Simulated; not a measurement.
**Cost against accuracy in the optics of MgI2**

Aim: to see which settings the spectrum of MgI2 depends on, and what each costs. The cell comes from an older database entry, whose edges can differ from later determinations, mostly by under a per cent.

Method: DFT, PBE, plane-wave PAW, default files, scalar-relativistic, independent-particle optical response without local fields.

The database entry behind the starting cell has ideal inner coordinates that were not refined, so it need not match the best structure at ambient conditions.

### Step 1. The starting structure

Symmetry: P-3m1, No. 164, trigonal system. The conventional cell has a = 4.140 Å, b = 4.140 Å, c = 6.880 Å, α = 90.00°, β = 90.00°, γ = 120.00°. Nearest to I lie 3 Mg at 2.94 Å. Nearest to Mg lie 6 I at 2.94 Å. Farther neighbours and most contacts between anions are not listed.

### Step 2. Spectrum

With the density converged, the vertical transitions are summed over the zone.

The input, input.yaml:

```yaml
crystal:
  lattice:
    - [4.14, 0.0, 0.0]
    - [-2.07, 3.5853451717, 0.0]
    - [0.0, 0.0, 6.88]
  atoms:
    - { symbol: I, position: [0.6666666667, 0.3333333333, 0.75] }
    - { symbol: I, position: [0.3333333333, 0.6666666667, 0.25] }
    - { symbol: Mg, position: [0.0, 0.0, 0.0] }
kpoints:
  mp_grid: { grid: [6, 6, 4] }
scf:
  occupations: { method: fixed }
hamiltonian:
  xc: pbe
  pseudopotentials: { kind: paw }
output:
  optics:
    e_range: [0, 20]
    de: 0.05
    sigma: 0.15
    nscf_kmesh: { grid: [9, 9, 4] }
    bands: { spectra_wanted_up_to: 20 }
```

On the command line:

```console
dft run input.yaml --threads 4 --pin off --max-ram 8192MiB --backend cpu --events-out ev --progress --plain --runs-dir out
```

Numbers of over 12 decimals in the logs are rounded to 6 here.

The program printed:

```text
[...]
Crystal: 3 atoms, lattice volume = 102.122 Å³
Basis set: ecut = 420 eV, 1979 PW (Γ)
Bands: 27, of which v1, the nominal top of the filled ones, is band 22 counted from 1 (21 counted from 0)
[...]
Space group: P-3m1 (ITA 164), of the structure as read, at distance tolerance 4.7e-5 Å
k-points: 24 of 144
[...]
preconditioner: auto → Resta (q_TF=auto, 2.371 Å⁻¹)  ε∞=3.1  [insulator: Δε(μ)=3.481 eV  Ē_g=10.125 eV  n_scr=22 (ndim 8)  ℏωp=14.7 eV  f_vac=0.077  ε∞_Penn≈3.1]
[...]
SCF 1 converged in 10 iterations: F = -16952.764584 eV  dr2 = 8.61e-13
[...]
SCF converged after 10 iterations
Free energy (F): -16952.764584 eV
[...]
Fermi energy:    4.966308 eV
[...]
(head of the table of spectra)
# eps_inf(xx yy zz) = 5.032992 5.032992 4.931902
# eps_inf_bands = all
# eps_inf_summed_bands(xx yy zz) = 4.997939 4.997939 4.897061
# eps_inf_completed(xx yy zz) = 5.032992 5.032992 4.931902
# k_sum = mesh_cells
# eps2_relative_error = 0.0013
# eps_inf_relative_error = 0.0038
# f_sum_n_eff(xx yy zz) = 28.813373 28.813373 28.831339 of n_electrons = 44.000000
# f_sum_n_eff_momentum_only(xx yy zz) = 15.617168 15.617168 15.604046
# n_bands = 69
# n_bands_set_by = photon_energy
# valid_up_to_ev = 28.634603
# evaluated_top_ev = 106.500000
# all_electron_strengths = true
# band_completion = completed
# lanczos_steps = 6
# wanted_up_to_ev = 20.000000
# change_inside_cells = 0.0007 (estimated)
```

Elapsed: 39 s, on 4 threads of Arm Neoverse V1, shared host; peak memory 1.3 GiB; 2.5 min of CPU time.

This step gave:

* electronic dielectric constant ε∞, mean over x, y and z (by symmetry where fewer were run): 4.999
* absorption onset, first axis (α over 10⁴ cm⁻¹, or the direct gap if that lies higher): 3.642 eV
* main peak of Im epsilon, first axis: 7.083 eV
* centre of weight of the strongest loss peak in the window: 16.67 eV
* photocurrent from vertical transitions in a film 500 nm thick on a perfect mirror (two passes), AM1.5G, no front reflection, all carriers collected: 0.2164 mA/cm²
* least direct gap on the mesh: 3.642 eV
* bands summed: 69
* spectra valid up to: 28.63 eV
* program's estimate of the k-sum error in Im epsilon: 0.13 %
* electrons in the f-sum: 28.81

Im ε against photon energy; read off at these points:

```csv
photon energy (eV),E ∥ x or y,E ∥ z
3.00,0,0
3.50,0.0227,0.0109
4.00,0.929,0.667
4.50,2.83,3.94
5.00,8.34,4.69
5.15,8.63,4.15
5.50,8.16,3.88
5.65,8.92,6.37
6.00,8.26,12.3
6.15,8.83,12.9
6.50,8.67,11.4
7.00,9.68,8.56
7.10,9.77,8.58
7.50,7.80,9.12
8.00,6.80,7.62
8.50,3.81,3.61
9.00,2.63,2.25
9.50,2.51,2.22
10.00,2.26,2.07
10.50,1.82,1.49
11.00,1.47,1.36
11.50,1.24,1.40
12.00,1.01,0.985
12.50,0.821,0.872
13.00,0.747,0.866
13.50,0.632,0.751
14.00,0.545,0.674
14.50,0.537,0.540
15.00,0.593,0.502
15.50,0.511,0.465
16.00,0.419,0.418
16.50,0.370,0.380
17.00,0.328,0.356
17.50,0.387,0.328
18.00,0.326,0.307
18.50,0.286,0.291
19.00,0.237,0.266
19.50,0.200,0.217
20.00,0.193,0.205
```

The Im ε (E ∥ x or y) has its highest peak at 7.1 eV. 

### Step 3. Spin-orbit coupling

Does spin-orbit coupling matter here? It needs spinor wave functions, so it costs several times more.

This step: DFT, PBE, plane-wave PAW, default files, with spin-orbit coupling, independent-particle optical response without local fields.

Edit input.yaml of step 2 so:

```diff
@@ -15,3 +15,6 @@
   xc: pbe
-  pseudopotentials: { kind: paw }
+  pseudopotentials: { kind: paw_fr }
+magnetization:
+  noncollinear: true
+  spin_orbit: true
 output:
```

The program printed:

```text
[...]
Crystal: 3 atoms, lattice volume = 102.122 Å³
Basis set: ecut = 420 eV, 1979 PW (Γ)
Bands: 54, of which v1, the nominal top of the filled ones, is band 44 counted from 1 (43 counted from 0)
[...]
k-points: 24 of 144
[...]
SCF 1 converged in 12 iterations: F = -16958.876618 eV  dr2 = 4.78e-12
[...]
SCF converged after 12 iterations
Magnetization: |M| = 0.0000 μB,  M = (+0.0000, +0.0000, +0.0000) μB
[...]
Free energy (F): -16958.876618 eV
[...]
Fermi energy:    5.326591 eV
[...]
(head of the table of spectra)
# eps_inf(xx yy zz) = 5.072773 5.072773 4.959581
# eps_inf_bands = all
# eps_inf_summed_bands(xx yy zz) = 5.036968 5.036968 4.924001
# eps_inf_completed(xx yy zz) = 5.072773 5.072773 4.959581
# k_sum = mesh_cells
# eps2_relative_error = 0.0012
# eps_inf_relative_error = 0.0038
# f_sum_n_eff(xx yy zz) = 28.594582 28.594582 28.611249 of n_electrons = 44.000000
# f_sum_n_eff_momentum_only(xx yy zz) = 15.582080 15.582080 15.570571
# n_bands = 137
# n_bands_set_by = photon_energy
# valid_up_to_ev = 28.498178
# evaluated_top_ev = 106.500000
# all_electron_strengths = true
# band_completion = completed
# lanczos_steps = 6
# wanted_up_to_ev = 20.000000
# change_inside_cells = 0.0007 (estimated)
```

Elapsed: 7.4 min, on 4 threads; peak memory 3.1 GiB; 28 min of CPU time.

Read-outs, printed or worked out from the files:

- electronic dielectric constant ε∞, mean over x, y and z (by symmetry where fewer were run): 5.035
- absorption onset, first axis (α over 10⁴ cm⁻¹, or the direct gap if that lies higher): 3.320 eV
- main peak of Im epsilon, first axis: 6.625 eV
- photocurrent from vertical transitions in a film 500 nm thick on a perfect mirror (two passes), AM1.5G, no front reflection, all carriers collected: 0.7391 mA/cm²
- least direct gap on the mesh: 3.289 eV
- bands summed: 137
- spectra valid up to: 28.50 eV
- program's estimate of the k-sum error in Im epsilon: 0.12 %
- electrons in the f-sum: 28.59

The Im ε, E ∥ x or y has structure finer than the step of the table below, so its rows give means over 0.5 eV, whole bins alone (the curve runs from 0 to 20 eV). Peaks (eV: height): base run 7.10: 9.77; spin-orbit coupling 5.25: 8.60, 6.60: 9.23.

The runs together, line E ∥ x or y. Table of Im ε, E ∥ x or y by photon energy; means over each step:

```csv
photon energy (eV),base run,spin-orbit coupling
2.5,0,0
3.0,0,0.0101
3.5,0.0833,0.391
4.0,0.946,1.35
4.5,3.27,4.12
5.0,8.06,7.68
5.5,8.30,7.95
6.0,8.47,8.35
6.5,8.76,8.97
7.0,9.53,8.84
7.5,8.13,8.09
8.0,6.75,6.05
8.5,3.91,3.92
9.0,2.67,3.02
9.5,2.49,2.57
10.0,2.26,2.17
10.5,1.81,1.89
11.0,1.47,1.50
11.5,1.23,1.23
12.0,1.02,1.04
12.5,0.835,0.868
13.0,0.747,0.751
13.5,0.639,0.629
14.0,0.548,0.571
14.5,0.538,0.542
15.0,0.580,0.579
15.5,0.514,0.523
16.0,0.423,0.430
16.5,0.368,0.371
17.0,0.331,0.332
17.5,0.370,0.360
18.0,0.326,0.339
18.5,0.284,0.293
19.0,0.237,0.248
19.5,0.202,0.206
```

ε∞ goes from 5.00 to 5.04, the least direct gap goes from 3.64 to 3.29 eV, the onset goes from 3.64 to 3.32 eV and the main peak goes from 7.08 to 6.62 eV, at 11 times the base run's time.

### Step 4. Summary of results

```json
{
 "electronic dielectric constant ε∞, mean over x, y and z (by symmetry where fewer were run) (independent particles)": "5.00",
 "absorption onset, first axis (α over 10⁴ cm⁻¹, or the direct gap if that lies higher)": "3.64 eV",
 "main peak of Im epsilon, first axis": "7.08 eV",
 "centre of weight of the strongest loss peak in the window, first axis": "16.7 eV",
 "photocurrent from vertical transitions in a film 500 nm thick on a perfect mirror (two passes), AM1.5G, no front reflection, all carriers collected": "0.216 mA/cm²"
}
```

**Reading.** ε∞ changes by under 1 % in “spin-orbit coupling”. Absorption passes 10⁴ cm⁻¹ from the direct gap on, 3.64 eV, in the ultraviolet, so the visible is passed. Excitons and phonon-assisted transitions are missing, and so are local fields; PBE gaps are as a rule too small, which pulls the onset down and ε∞ up. In the base run ε includes the program's bounded estimate of what the bands above those summed add. Spin-orbit coupling is left out of the base run although heavy atoms are present.

[Logs are printed without paths, hosts, clocks, repeated set-up lines and the standing remarks that a program may print on its own settings, such as how far it seeks lower states.]

[Hosts, paths, dates, database ids (printed as entryN), source tags and the programs' standing remarks are cut or masked in the printed files.]
